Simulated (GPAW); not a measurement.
# O K ELNES/XANES of AlHO2 (delta-AlOOH, Pmn2_1) from DFT

What does one-electron theory with a core hole give for the O K edge of AlHO2 (delta-AlOOH, Pmn2_1)?

Calculated with GPAW 26.7.0; X-ray absorption from dipole matrix elements to empty bands, plane-wave PAW LDA.

## Step 1: Starting point

It takes space group Pmn2_1 (No. 31, orthorhombic). Conventional cell: a = 2.832 Å, b = 4.224 Å, c = 4.712 Å, α = 90.00°, β = 90.00°, γ = 90.00°. Nearest to Al lie 6 O at 1.86 to 2.03 Å. Nearest to O lie 1 H at 1.05 Å and 3 Al at 1.96 to 2.03 Å. O has 1 H at 1.50 Å and 3 Al at 1.86 to 1.88 Å nearest. Nearest to H lie 1 O at 1.05 Å. Farther neighbours and most contacts between anions are not listed.

As a file:

```xyz
8
Lattice="2.8320 0.0000 0.0000 0.0000 4.2242 0.0000 0.0000 0.0000 4.7125" Properties=species:S:1:pos:R:3 pbc="T T T"
Al    1.4160    1.1612    2.3562
Al    0.0000    3.0629    0.0000
O     1.4160    4.2208    4.0197
O     0.0000    0.0034    1.6635
O     1.4160    2.1066    0.7351
O     0.0000    2.1176    3.0914
H     1.4160    0.8440    4.6342
H     0.0000    3.3802    2.2780
```

## Step 2: Ground state of the crystal

The ground state comes first: it tells whether the system has a gap, which decides how the excited electron is treated.

scf.py

```python
import numpy as np
from ase import Atoms
from ase.parallel import parprint, paropen
from gpaw import GPAW, PW, FermiDirac, Mixer, MixerDif, setup_paths
from gpaw.test import gen
setup_paths.insert(0, '.')
gen('O', name='nch1s', xcname='LDA', corehole=(1, 0, 0), write_xml=True)
from gpaw.mpi import world
world.barrier()

atoms = Atoms('Al2O4H2',
    cell=[[2.83203, 0, 0],
     [0, 4.22417, 0],
     [0, 0, 4.71247]],
    scaled_positions=[[0.5, 0.2749, 0.5],
     [0, 0.7251, 0],
     [0.5, 0.9992, 0.853],
     [0, 0.0008, 0.353],
     [0.5, 0.4987, 0.156],
     [0, 0.5013, 0.656],
     [0.5, 0.1998, 0.9834],
     [0, 0.8002, 0.4834]],
    pbc=True)
atoms.calc = calc = GPAW(legacy_gpaw=True, mode=PW(500), xc='LDA', setups={2: 'nch1s'},
    kpts={'size': (9, 6, 5), 'gamma': True}, occupations=FermiDirac(0.05),
    charge=0, mixer=Mixer(0.1, 5, 50), maxiter=150,
    convergence={'density': 0.0001}, txt='scf.txt')
energy = atoms.get_potential_energy() + calc.get_reference_energy()
ef = calc.get_fermi_level()
out = dict(energy=energy, fermi=ef, forces=atoms.get_forces().tolist())
parprint(f'all-electron energy {energy:.4f} eV, Fermi level {ef:.4f} eV')
ev = np.array([[calc.get_eigenvalues(k, s) for k in range(len(calc.get_ibz_k_points()))] for s in range(calc.get_number_of_spins())])
out['homo'], out['lumo'], out['counts'] = ev[ev < ef].max(), ev[ev > ef].min(), sorted(set((ev < ef).sum((0, 2)).tolist()))
out['filled'] = (ev[:, 0] < ef).sum(1).tolist()
import json
with paropen('out.json', 'w') as f:
    json.dump(out, f)
```

Command:

```
OMP_NUM_THREADS=1 mpirun -n 4 gpaw python scf.py
```

Numbers of over 12 decimals in the logs are rounded to 6 here.

The log of the run:

```text
Input parameters:
  convergence: {density: 0.0001}
  kpts: {gamma: True,
         size: (9, 6, 5)}
  maxiter: 150
  mixer: {backend: pulay,
          beta: 0.1,
          method: separate,
          nmaxold: 5,
          weight: 50}
  mode: {ecut: 500.0,
         name: pw}
  occupations: {fixmagmom: False,
                name: fermi-dirac,
                width: 0.05}
  setups: {2: nch1s}

Initialize ...

[... PAW data sets ...]

Reference energy: -21292.732805  # eV

Spin-paired calculation

[... convergence settings ...]
Symmetries present (total): 2
  [... symmetry matrices ...]

270 k-points: 9 x 6 x 5 Monkhorst-Pack grid + [0.000000,1/12,0.000000]
80 k-points in the irreducible part of the Brillouin zone
       k-points in crystal coordinates                weights
   0:     0.00000000    0.00000000    0.00000000          1/270
   1:     0.00000000    0.00000000    0.20000000          2/270
   2:     0.00000000    0.00000000    0.40000000          2/270
   3:     0.00000000    0.16666667   -0.40000000          2/270
   4:     0.00000000    0.16666667   -0.20000000          2/270
   5:     0.00000000    0.16666667    0.00000000          2/270
   6:     0.00000000    0.16666667    0.20000000          2/270
   7:     0.00000000    0.16666667    0.40000000          2/270
   8:     0.00000000    0.33333333   -0.40000000          2/270
   9:     0.00000000    0.33333333   -0.20000000          2/270
          ...
  79:     0.44444444    0.50000000    0.40000000          4/270

Wave functions: Plane wave expansion
  Cutoff energy: 500.000 eV
  Number of coefficients (min, max): 1411, 1446
  Pulay-stress correction: 0.000000 eV/Ang^3 (de/decut=0.000000)
  Using FFTW library
  Wavefunction extrapolation:
    Improved wavefunction reuse through dual PAW basis

Occupation numbers: Fermi-Dirac:
  width: 0.0500  # eV

Eigensolver
   Davidson(niter=2)

Densities:
  Coarse grid: 15*24*25 grid
  Fine grid: 30*48*50 grid
  Total Charge: 0.000000

Density mixing:
  Method: separate
  Backend: pulay
  Linear mixing parameter: 0.1
  old densities: 5
  Width of damping distribution: 1.1
  Damping of long wavelength oscillations: 50

[... Hamiltonian set-up ...]
Number of atoms: 8
Number of atomic orbitals: 26
Number of bands in calculation: 24
Number of valence electrons: 32
Bands to converge: occupied

... initialized

Initializing position-dependent things.

Density initialized from atomic densities
Creating initial wave functions:
  24 bands from LCAO basis set

Positions:
   0 Al     1.416015    1.161224    2.356235    ( 0.0000,  0.0000,  0.0000)
   1 Al     0.000000    3.062946    0.000000    ( 0.0000,  0.0000,  0.0000)
   2 O      1.416015    4.220791    4.019737    ( 0.0000,  0.0000,  0.0000)
   3 O      0.000000    0.003379    1.663502    ( 0.0000,  0.0000,  0.0000)
   4 O      1.416015    2.106594    0.735145    ( 0.0000,  0.0000,  0.0000)
   5 O      0.000000    2.117576    3.091380    ( 0.0000,  0.0000,  0.0000)
   6 H      1.416015    0.843989    4.634243    ( 0.0000,  0.0000,  0.0000)
   7 H      0.000000    3.380181    2.278008    ( 0.0000,  0.0000,  0.0000)

Unit cell:
           periodic     x           y           z      points  spacing
  1. axis:    yes    2.832030    0.000000    0.000000    15     0.1888
  2. axis:    yes    0.000000    4.224170    0.000000    24     0.1760
  3. axis:    yes    0.000000    0.000000    4.712470    25     0.1885

  Lengths:   2.832030   4.224170   4.712470
  Angles:   90.000000  90.000000  90.000000

Effective grid spacing dv^(1/3) = 0.1843

iter:   1   -60.902504
iter:   2   -59.010684   -1.49  -0.78
iter:   3   -56.798795   -1.14  -0.88
iter:   4   -56.847391   -1.82  -1.23
iter:   5   -56.740668   -2.15  -1.59
iter:   6   -56.737182   -3.62  -2.39
iter:   7   -56.737027c  -5.06  -2.65
iter:   8   -56.737827c  -3.96  -2.72
iter:   9   -56.736522c  -4.25  -2.78
iter:  10   -56.736532c  -5.27  -3.62
iter:  11   -56.736512c  -6.02  -3.56
iter:  12   -56.736510c  -7.07  -3.87
iter:  13   -56.736508c  -7.00  -3.97
iter:  14   -56.736508c  -8.11c -4.08c

Converged after 14 iterations.

Dipole moment: (-0.000000, -0.000000, 1.128190) |e|*Ang

Energy contributions relative to reference atoms: (reference = -21292.732805)

Kinetic:        +46.822089
Potential:      -42.018085
External:        +0.000000
XC:             -61.648952
Entropy (-ST):   -0.000000
Local:           +0.108439
SIC:             +0.000000
--------------------------
Free energy:    -56.736508
Extrapolated:   -56.736508

Showing only first 2 kpts
 Kpt  Band  Eigenvalues  Occupancy
  0    14      4.88432    2.00000
  0    15      5.11227    2.00000
  0    16     11.02606    0.00000
  0    17     14.00438    0.00000

  1    14      4.53798    2.00000
  1    15      4.76332    2.00000
  1    16     11.65523    0.00000
  1    17     14.24071    0.00000

Fermi level: 6.36292

Gap: 5.914 eV
Transition (v -> c):
  (s=0, k=0, n=15, [0.00, 0.00, 0.00]) -> (s=0, k=0, n=16, [0.00, 0.00, 0.00])
No difference between direct/indirect transitions

Forces in eV/Ang:
  0 Al    0.00000   -0.22530   -0.10886
  1 Al    0.00000    0.22520   -0.10843
  2 O     0.00000   -0.00911   -0.04826
  3 O     0.00000    0.00912   -0.03305
  4 O     0.00000   -0.21256    0.01583
  5 O     0.00000    0.21262    0.00546
  6 H     0.00000    0.13240    0.13679
  7 H     0.00000   -0.13235    0.13625
Scalar-relativistic atomic LDA calculation for O (Oxygen, Z=8)
Core hole in 1s state (1s occupation: 2.0)
300 radial gridpoints.
|------------------------------------------------|
|------------------------------------------------|
[... the atom generator's iteration count ...]

Energy contributions:
-------------------------
Kinetic:      +74.266897
XC:            -7.772280
Potential:   -141.018865
-------------------------
Total:        -74.524248

state      eigenvalue         ekin         rmax
-----------------------------------------------
1s^2.0 :   -18.772897    28.821965        0.130
2s^2.0 :    -0.872866     3.204810        0.874
2p^4.0 :    -0.337925     2.553337        0.813
-----------------------------------------------
(units: Bohr and Hartree)

Generating PAW setup
Kinetic energy of the core from tauc = 57.689706
Cutoffs:
rc(s)=1.300
rc(p)=1.130
rc(d)=1.170
rc(vbar)=1.300
rc(comp)=1.260
rc(nct)=1.300

Kinetic energy of the core states: 57.643930
Charge: 0.0
Core electrons: 2.0
Valence electrons: 6.0
Pseudo-core charge: 0.000776
Shape function alpha=6.299
Pseudo-electron charge 5.666261
state    eigenvalue         norm
--------------------------------
2s(2) :    -0.872866     1.079797
*s    :     0.127134
2p(4) :    -0.337925     0.876472
*p    :     0.662075
*d    :     0.000000
--------------------------------

Diagonalizing with gridspacing h=0.050

state   all-electron     PAW
-------------------------------
2s:      -0.872866    -0.873954
2p:      -0.337925    -0.341740
*d:                    0.050276
*f:                    0.077289
-------------------------------
all-electron energy -21349.4693 eV, Fermi level 6.3629 eV
```

Wall time 12 s (4 MPI ranks of Arm Neoverse V2, shared host); peak memory 0.2 GiB.

The mesh shows a gap of 5.91 eV, so the hole is first treated in a charged cell, without the excited electron.

## Step 3: Spectrum without a core hole, O atom 3

Without a hole the spectrum is the empty density of states of the right symmetry on the absorber, weighted by matrix elements. It needs only the small cell and serves as the baseline. The data set with a hole of occupation 0 only carries the core orbital.

The absorber has 1 H at 1.05 Å, 2 Al at 1.96 Å and 1 Al at 2.03 Å (distorted tetrahedral, site symmetry m).

xas.py

```python
import numpy as np
from ase import Atoms
from ase.parallel import parprint, paropen
from gpaw import GPAW, PW, FermiDirac, Mixer, MixerDif, setup_paths
from gpaw.test import gen
setup_paths.insert(0, '.')
gen('O', name='nch1s', xcname='LDA', corehole=(1, 0, 0), write_xml=True)
from gpaw.mpi import world
world.barrier()

atoms = Atoms('Al2O4H2',
    cell=[[2.83203, 0, 0],
     [0, 4.22417, 0],
     [0, 0, 4.71247]],
    scaled_positions=[[0.5, 0.2749, 0.5],
     [0, 0.7251, 0],
     [0.5, 0.9992, 0.853],
     [0, 0.0008, 0.353],
     [0.5, 0.4987, 0.156],
     [0, 0.5013, 0.656],
     [0.5, 0.1998, 0.9834],
     [0, 0.8002, 0.4834]],
    pbc=True)
atoms.calc = calc = GPAW(legacy_gpaw=True, mode=PW(500), xc='LDA', setups={2: 'nch1s'},
    kpts={'size': (9, 6, 5), 'gamma': True}, occupations=FermiDirac(0.02),
    charge=0, mixer=Mixer(0.1, 5, 50), maxiter=150,
    convergence={'density': 0.0001}, txt='scf.txt')
energy = atoms.get_potential_energy() + calc.get_reference_energy()
ef = calc.get_fermi_level()
out = dict(energy=energy, fermi=ef, forces=atoms.get_forces().tolist())
parprint(f'all-electron energy {energy:.4f} eV, Fermi level {ef:.4f} eV')
ev = np.array([[calc.get_eigenvalues(k, s) for k in range(len(calc.get_ibz_k_points()))] for s in range(calc.get_number_of_spins())])
out['homo'], out['lumo'], out['counts'] = ev[ev < ef].max(), ev[ev > ef].min(), sorted(set((ev < ef).sum((0, 2)).tolist()))
out['filled'] = (ev[:, 0] < ef).sum(1).tolist()

from ase.units import Ha
from gpaw.xas import dipole_matrix_elements
nb = int(calc.get_number_of_electrons() / 2) + 37
top = nb
nscf = calc.fixed_density(kpts={'size': (6, 4, 4), 'gamma': True},
    convergence={'eigenstates': 1.0}, txt='nscf.txt')
nscf.diagonalize_full_hamiltonian(nbands=nb)
cell = atoms.cell.array
ops = [cell.T @ U.T @ np.linalg.inv(cell.T) for U in nscf.wfs.kd.symmetry.op_scc]
filled = [16]  # bands filled in the ground state, by spin
E = np.arange(-25, 34, 0.1)
fwhm = np.interp(E, [4, 25], [0.9, 3.5])
Y, X, zero, highest = 0, 0, 1e9, 1e9
for spin in range(nscf.get_number_of_spins()):
    wfs = nscf.wfs
    A = dipole_matrix_elements(wfs.setups[2])
    eps = np.zeros((wfs.kd.nibzkpts, nb))
    d = np.zeros((3, A.shape[1], wfs.kd.nibzkpts, nb), complex)
    for kpt in wfs.kpt_u:
        if kpt.s == spin and 2 in kpt.P_ani:
            eps[kpt.k] = kpt.eps_n * Ha
            d[:, :, kpt.k] = (kpt.weight * wfs.nspins / 2) ** 0.5 * np.inner(A, kpt.P_ani[2])
    world.sum(eps)
    world.sum(d)
    T = np.einsum('amkn,bmkn->abkn', d, d.conj()).real
    T = sum(np.einsum('ai,ijkn,bj->abkn', R, T, R) for R in ops) / len(ops)
    empty = np.ones_like(eps, bool) & (np.arange(nb) >= filled[spin])
    zero, highest = min(zero, eps[empty].min()), min(highest, eps[:, top - 1].min())
    lines = [(eps, T, empty)] if spin == 0 else lines + [(eps, T, empty)]
for eps, T, empty in lines:
    f = np.einsum('aakn->akn', T).reshape(3, -1)
    x = eps.ravel() - zero
    w = np.interp(x, E, fwhm) / 2.35482
    g = np.exp(-0.5 * ((E[:, None] - x) / w) ** 2) / (w * (2 * np.pi) ** 0.5)
    Y = Y + (f * empty.ravel()) @ g.T
    X = X + (f * ~empty.ravel()) @ g.T
out.update(E=E.round(2).tolist(), xas=Y.tolist(), xes=X.tolist(), zero=zero, valid=highest - zero, nk=len(eps), nb=nb)
for i in range(0, len(E), 10):
    parprint(f'{E[i]:7.2f}', *(f'{v:10.3e}' for v in Y[:, i]))
import json
with paropen('out.json', 'w') as f:
    json.dump(out, f)
```

Command:

```
OMP_NUM_THREADS=1 mpirun -n 4 gpaw python xas.py
```

The log of the run:

```text
Input parameters:
  convergence: {density: 0.0001}
  kpts: {gamma: True,
         size: (9, 6, 5)}
  maxiter: 150
  mixer: {backend: pulay,
          beta: 0.1,
          method: separate,
          nmaxold: 5,
          weight: 50}
  mode: {ecut: 500.0,
         name: pw}
  occupations: {fixmagmom: False,
                name: fermi-dirac,
                width: 0.02}
  setups: {2: nch1s}

Initialize ...

[...]
*p    :     0.662075
*d    :     0.000000
--------------------------------

Diagonalizing with gridspacing h=0.050

state   all-electron     PAW
-------------------------------
2s:      -0.872866    -0.873954
2p:      -0.337925    -0.341740
*d:                    0.050276
*f:                    0.077289
-------------------------------
all-electron energy -21349.4693 eV, Fermi level 6.3129 eV
[...]
32.00  4.346e-05  3.202e-05  3.737e-05
  33.00  2.495e-05  2.131e-05  2.509e-05
[key lines of the parts left out:]
Converged after 14 iterations.
Dipole moment: (-0.000000, -0.000000, 1.128190) |e|*Ang
Free energy:    -56.736508
Fermi level: 6.31292
```

It took 81 s on 4 MPI ranks; peak memory 0.46 GiB.

The O K spectrum, O atom 3, no core hole (energy from the lowest empty level; intensity scaled to a mean of 1 over the first 20 eV; polarised curves are means over the symmetry-equivalent atoms):

| E (eV) | isotropic | ε ∥ x | ε ∥ y | ε ∥ z |
| --- | --- | --- | --- | --- |
| -2.0 | 0.00 | 0.00 | 0.00 | 0.00 |
| -1.5 | 0.00 | 0.00 | 0.00 | 0.00 |
| -1.0 | 0.00 | 0.00 | 0.00 | 0.00 |
| -0.5 | 0.00 | 0.00 | 0.00 | 0.00 |
| 0.0 | 0.00 | 0.00 | 0.00 | 0.00 |
| 0.5 | 0.02 | 0.01 | 0.01 | 0.02 |
| 1.0 | 0.06 | 0.06 | 0.05 | 0.06 |
| 1.5 | 0.12 | 0.14 | 0.10 | 0.12 |
| 2.0 | 0.19 | 0.22 | 0.16 | 0.19 |
| 2.5 | 0.30 | 0.29 | 0.22 | 0.39 |
| 3.0 | 0.67 | 0.80 | 0.43 | 0.79 |
| 3.5 | 1.08 | 1.31 | 0.84 | 1.10 |
| 4.0 | 1.31 | 1.61 | 1.16 | 1.18 |
| 4.5 | 1.41 | 1.81 | 1.25 | 1.17 |
| 5.0 | 1.44 | 1.77 | 1.30 | 1.23 |
| 5.5 | 1.43 | 1.64 | 1.30 | 1.35 |
| 6.0 | 1.49 | 1.54 | 1.25 | 1.68 |
| 6.5 | 1.82 | 1.74 | 1.44 | 2.27 |
| 7.0 | 2.38 | 2.33 | 1.91 | 2.91 |
| 7.5 | 2.82 | 2.63 | 2.59 | 3.25 |
| 8.0 | 3.11 | 2.37 | 3.61 | 3.34 |
| 8.5 | 3.22 | 2.04 | 4.47 | 3.16 |
| 9.0 | 2.89 | 1.76 | 4.46 | 2.44 |
| 9.5 | 2.30 | 1.45 | 3.74 | 1.71 |
| 10.0 | 1.74 | 1.11 | 2.76 | 1.36 |
| 10.5 | 1.24 | 0.79 | 1.77 | 1.15 |
| 11.0 | 0.80 | 0.53 | 0.98 | 0.89 |
| 11.5 | 0.50 | 0.40 | 0.50 | 0.61 |
| 12.0 | 0.37 | 0.41 | 0.27 | 0.43 |
| 12.5 | 0.35 | 0.53 | 0.18 | 0.35 |
| 13.0 | 0.39 | 0.67 | 0.17 | 0.34 |
| 13.5 | 0.44 | 0.76 | 0.18 | 0.37 |
| 14.0 | 0.46 | 0.74 | 0.22 | 0.41 |
| 14.5 | 0.46 | 0.65 | 0.28 | 0.45 |
| 15.0 | 0.46 | 0.53 | 0.35 | 0.49 |
| 15.5 | 0.46 | 0.45 | 0.42 | 0.50 |
| 16.0 | 0.46 | 0.40 | 0.47 | 0.50 |
| 16.5 | 0.46 | 0.37 | 0.51 | 0.50 |
| 17.0 | 0.47 | 0.36 | 0.54 | 0.49 |
| 17.5 | 0.48 | 0.37 | 0.56 | 0.49 |
| 18.0 | 0.49 | 0.40 | 0.57 | 0.48 |
| 18.5 | 0.49 | 0.44 | 0.57 | 0.47 |
| 19.0 | 0.50 | 0.47 | 0.56 | 0.47 |
| 19.5 | 0.51 | 0.50 | 0.55 | 0.49 |
| 20.0 | 0.52 | 0.52 | 0.54 | 0.51 |
| 20.5 | 0.54 | 0.54 | 0.54 | 0.54 |
| 21.0 | 0.57 | 0.57 | 0.56 | 0.56 |
| 21.5 | 0.59 | 0.62 | 0.58 | 0.58 |
| 22.0 | 0.61 | 0.65 | 0.60 | 0.58 |
| 22.5 | 0.61 | 0.67 | 0.61 | 0.56 |
| 23.0 | 0.60 | 0.67 | 0.60 | 0.53 |
| 23.5 | 0.57 | 0.64 | 0.57 | 0.50 |
| 24.0 | 0.53 | 0.59 | 0.52 | 0.46 |
| 24.5 | 0.49 | 0.55 | 0.47 | 0.43 |
| 25.0 | 0.45 | 0.52 | 0.43 | 0.41 |
| 25.5 | 0.44 | 0.51 | 0.40 | 0.40 |
| 26.0 | 0.43 | 0.51 | 0.38 | 0.40 |
| 26.5 | 0.43 | 0.52 | 0.36 | 0.40 |
| 27.0 | 0.43 | 0.54 | 0.35 | 0.40 |
| 27.5 | 0.43 | 0.55 | 0.34 | 0.40 |
| 28.0 | 0.44 | 0.56 | 0.34 | 0.41 |
| 28.5 | 0.45 | 0.58 | 0.34 | 0.42 |

Main maxima below 24 eV (height): 8.4 eV (3.23) and 22.4 eV (0.61). A K edge sees empty p states on the absorber.

The same matrix elements for filled bands give the O K emission of O atom 3 (ground-state approximation; energy from the lowest empty level, largest value 1):

| E (eV) | emission |
| --- | --- |
| -24.00 | 0.01 |
| -23.25 | 0.01 |
| -22.50 | 0.00 |
| -21.75 | 0.00 |
| -21.00 | 0.00 |
| -20.25 | 0.00 |
| -19.50 | 0.00 |
| -18.75 | 0.00 |
| -18.00 | 0.00 |
| -17.25 | 0.00 |
| -16.50 | 0.00 |
| -15.75 | 0.00 |
| -15.00 | 0.00 |
| -14.25 | 0.01 |
| -13.50 | 0.07 |
| -12.75 | 0.43 |
| -12.00 | 0.55 |
| -11.25 | 0.47 |
| -10.50 | 0.36 |
| -9.75 | 0.43 |
| -9.00 | 0.66 |
| -8.25 | 0.85 |
| -7.50 | 0.99 |
| -6.75 | 0.70 |
| -6.00 | 0.19 |
| -5.25 | 0.01 |
| -4.50 | 0.00 |
| -3.75 | 0.00 |
| -3.00 | 0.00 |
| -2.25 | 0.00 |
| -1.50 | 0.00 |
| -0.75 | 0.00 |
| 0.00 | 0.00 |
| 0.75 | 0.00 |
| 1.50 | 0.00 |
| 2.25 | 0.00 |
| 3.00 | 0.00 |

Emission maxima: -12.2 eV (0.58) and -7.6 eV (1.00).

(Part 1 of 4 ends here.)

[Banner, clock and machine lines of the logs are left out without a mark of their own.]

[Logs are printed without paths, hosts, clocks, repeated set-up lines and the standing remarks that a program may print on its own settings, such as how far it seeks lower states.]

[Hosts, paths, dates, database ids (printed as entryN), source tags and the programs' standing remarks are cut or masked in the printed files.]

[Lists of maxima count a maximum above −3 eV only where it reaches 4 % of the highest in the window and stands out from its surroundings by 2 % of it (1.5 % where it reaches 55 %); shoulders and weaker maxima are passed over, and of the rest the first, up to two pre-edge ones and the few strongest are named.]
